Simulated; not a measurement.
# SrMoO3 (Pm-3m): how robust is the cRPA U?, part 2 of 2

Aim: hold the target of a cRPA run on SrMoO3 (Pm-3m) and move one thing at a time.

Constrained RPA on LDA, plane waves, PAW.

So far. Step 4 (Changed: 2×2×2 mesh): On the Mo t2g shell, screening brings the on-site interaction from 12.4 eV down to U = 3.21 eV.

### Step 7. Changed: one k-point

input.yaml

```yaml
crystal:
  lattice:
    - [-4.080579, 0.0, 0.0]
    - [0.0, 0.0, -4.080579]
    - [0.0, -4.080579, 0.0]
  atoms:
    - { symbol: Sr, position: [0.5, 0.5, 0.5] }
    - { symbol: Mo, position: [0.0, 0.0, 0.0] }
    - { symbol: O, position: [0.5, 0.0, 0.0] }
    - { symbol: O, position: [0.0, 0.5, 0.0] }
    - { symbol: O, position: [0.0, 0.0, 0.5] }
kpoints:
  mp_grid: { grid: [6, 6, 6] }
hamiltonian:
  xc: lda
scf:
  occupations: { method: gaussian, width: 0.08 }
  n_extra_bands: 19
  max_iter: 150
  lower_state_search: "off"
output:
  crpa:
    kmesh: [1, 1, 1]
    target_bands: [v1, c2]
    projections: [{ species: Mo, l: d, shell: 4, orbitals: [dxz, dyz, dxy] }]
```

The run is started by

```
> dft run input.yaml --threads 8 --pin off --max-ram 14745MiB --backend cpu --events-out ev --progress --plain --runs-dir out
```

Numbers of over 12 decimals in the logs are rounded to 6 here.

Output:

```text
[...]
Crystal: 5 atoms, lattice volume = 67.946 Å³
Basis set: ecut = 420 eV, 1357 PW (Γ)
Bands: 40, of which v1, the nominal top of the filled ones, is band 21 counted from 1 (20 counted from 0)
Symmetry: 48 space group operations
[...]
k-points: 20 of 216
[...]
k-point 19: bands = [... 17 lower, 9.0162, 9.0162, 9.0162, 13.6252, 13.6252, 13.6252, 15.4820, 15.4820, ... 15 higher]
[...]
χ-basis size per q: N_G = 251..251
[...]
Site 1, 4D, 3 of 5 d orbitals (Wannier functions 1, 2, 3; wannier90's mr 2, 3, 5):
      screened: U = 2.8681 eV, U' = 2.0258 eV, J = 0.4177 eV
      screened, to within: U = 8.4e-3 eV, U' = 8.4e-3 eV, J = 8.1e-4 eV
      bare: V = 14.6724 eV, V' = 13.5850 eV, J = 0.5532 eV
[...]
[key lines of the parts left out:]
SCF converged after 7 iterations
Free energy (F): -9957.628104 eV
Fermi energy:    12.199073 eV
```

Run time: 1.2 s. Hardware: 8 threads of Arm Neoverse V2, shared host; peak memory 0.45 GiB.

The run ended normally, though the input holds a fault or crude settings.

The fault put into this input: one k-point. It printed U = 2.87 eV, which is no property of the model meant.

### Step 8. Changed: potentials

This step: constrained RPA on LDA, plane waves, norm-conserving pseudopotentials.

input.yaml, as its differences from that of step 7:

```diff
@@ -15,2 +15,3 @@
   xc: lda
+  pseudopotentials: { kind: nc }
 scf:
@@ -22,3 +23,3 @@
   crpa:
-    kmesh: [1, 1, 1]
+    kmesh: [6, 6, 6]
     target_bands: [v1, c2]
```

Output:

```text
[...]
Crystal: 5 atoms, lattice volume = 67.946 Å³
Basis set: ecut = 1142.878222 eV, 6031 PW (Γ)
Bands: 40, of which v1, the nominal top of the filled ones, is band 21 counted from 1 (20 counted from 0)
Symmetry: 48 space group operations
[...]
k-points: 20 of 216
[...]
k-point 19: bands = [... 17 lower, 9.1237, 9.1237, 9.1237, 13.7354, 13.7354, 13.7354, 15.6075, 15.6075, ... 15 higher]
[...]
χ-basis size per q: N_G = 232..280
[...]
Site 1, 4D, 3 of 5 d orbitals (Wannier functions 1, 2, 3; wannier90's mr 2, 3, 5):
      screened: U = 2.9613 eV, U' = 2.3488 eV, J = 0.2911 eV
      screened, to within: U = 4.5e-3 eV, U' = 4.5e-3 eV, J = 7.0e-4 eV
      bare: V = 11.6363 eV, V' = 10.7230 eV, J = 0.4079 eV
[...]
[key lines of the parts left out:]
SCF converged after 9 iterations
Free energy (F): -4200.736253 eV
Fermi energy:    12.307313 eV
```

Elapsed: 4.4 min, on 8 threads; peak memory 2.2 GiB.

Numbers from this step:

| Quantity | Value |
| --- | --- |
| U | 2.961 eV |
| U prime (inter-orbital) | 2.349 eV |
| J | 0.2911 eV |
| bare V | 11.64 eV |
| bare J | 0.4079 eV |
| stated bound on U | 0.004460 eV |
| U over bare V | 0.2545 |
| electrons in the window | 2.000 |
| head of the constrained inverse dielectric matrix | 0.2042 |
| least eigenvalue of the projection's overlap | 0.6138 |
| target functions | 3 |
| bands in the sums | 46 |
| width of the target bands | 3.328 eV |
| weight of the projected orbitals in the window | 0.7269 |

On the Mo t2g shell, screening brings the on-site interaction from 11.6 eV down to U = 2.96 eV.

### Step 9. Changed: potentials

This step: constrained RPA on LDA, plane waves, PAW.

input.yaml, as its differences from that of step 8:

```diff
@@ -15,3 +15,3 @@
   xc: lda
-  pseudopotentials: { kind: nc }
+  pseudopotentials: { kind: paw, source: dft }
 scf:
```

Output:

```text
[...]
Crystal: 5 atoms, lattice volume = 67.946 Å³
Basis set: ecut = 930 eV, 4385 PW (Γ)
Bands: 40, of which v1, the nominal top of the filled ones, is band 21 counted from 1 (20 counted from 0)
Symmetry: 48 space group operations
[...]
k-points: 20 of 216
[...]
k-point 19: bands = [... 17 lower, 9.0398, 9.0398, 9.0398, 13.6514, 13.6514, 13.6514, 15.5022, 15.5022, ... 15 higher]
[...]
χ-basis size per q: N_G = 232..280
[...]
Site 1, 4D, 3 of 5 d orbitals (Wannier functions 1, 2, 3; wannier90's mr 2, 3, 5):
      screened: U = 2.9520 eV, U' = 2.3399 eV, J = 0.2910 eV
      screened, to within: U = 3.8e-3 eV, U' = 3.8e-3 eV, J = 4.2e-4 eV
      bare: V = 11.6246 eV, V' = 10.7119 eV, J = 0.4077 eV
[...]
[key lines of the parts left out:]
SCF converged after 10 iterations
Free energy (F): -9958.995647 eV
Fermi energy:    12.220619 eV
```

Run time: 3.3 min. Hardware: 8 threads; peak memory 1.9 GiB; 24 min of CPU time.

Numbers from this step:

- U: 2.952 eV
- U prime (inter-orbital): 2.340 eV
- J: 0.2910 eV
- bare V: 11.62 eV
- bare J: 0.4077 eV
- stated bound on U: 0.003780 eV
- U over bare V: 0.2539
- electrons in the window: 2.000
- head of the constrained inverse dielectric matrix: 0.2033
- least eigenvalue of the projection's overlap: 0.6140
- target functions: 3
- bands in the sums: 46
- width of the target bands: 3.335 eV
- weight of the projected orbitals in the window: 0.7268

On the Mo t2g shell, screening brings the on-site interaction from 11.6 eV down to U = 2.95 eV.

### Step 10. Side by side

Times are wall times on 8 threads of Arm Neoverse V2, shared host, good to a factor of about two.

| run | bare V (eV) | U (eV) | J (eV) | bound on U (eV) | width (eV) | time |
| --- | --- | --- | --- | --- | --- | --- |
| target window | 11.63 | 2.954 | 0.292 | 0.0037 | 3.33 | 74 s |
| 4×4×4 mesh | 11.69 | 2.921 | 0.293 | 0.0036 | 3.33 | 13 s |
| 2×2×2 mesh | 12.44 | 3.210 | 0.316 | 0.0040 | 3.33 | 2.6 s |
| potentials | 11.64 | 2.961 | 0.291 | 0.0045 | 3.33 | 4.4 min |
| potentials | 11.62 | 2.952 | 0.291 | 0.0038 | 3.33 | 3.3 min |

### Step 11. What came out

```json
{
  "target window": "U 2.95 eV, J 0.29 eV",
  "4×4×4 mesh": "U 2.92 eV, J 0.29 eV",
  "2×2×2 mesh": "U 3.21 eV, J 0.32 eV",
  "potentials": "U 2.95 eV, J 0.29 eV"
}
```

In words: 4×4×4 mesh moves U by −0.03 eV at 0.18 times the time. 2×2×2 mesh moves U by +0.26 eV at 0.035 times the time. Potentials moves U by +0.01 eV (within the solver's bounds, for the mean over orbitals) at 3.6 times the time. Potentials moves U by −0.002 eV (within the solver's bounds, for the mean over orbitals) at 2.6 times the time. The printed bound covers the solver alone, not the mesh, and no denser mesh than the base was run. The parent state is non-magnetic and the interaction static (zero frequency); U depends on the window and the orbitals, so it belongs to this model alone.

[Paths, hosts, dates, memory and timing lines, banners, echoed tables and standing remarks are left out of the program output.]

[Logs are printed without paths, hosts, clocks, repeated set-up lines and the standing remarks that a program may print on its own settings, such as how far it seeks lower states.]

[Runs of the session that timed out or met a known fault of the program may be left out.]

[Hosts, paths, dates, database ids (printed as entryN), source tags and the programs' standing remarks are cut or masked in the printed files.]
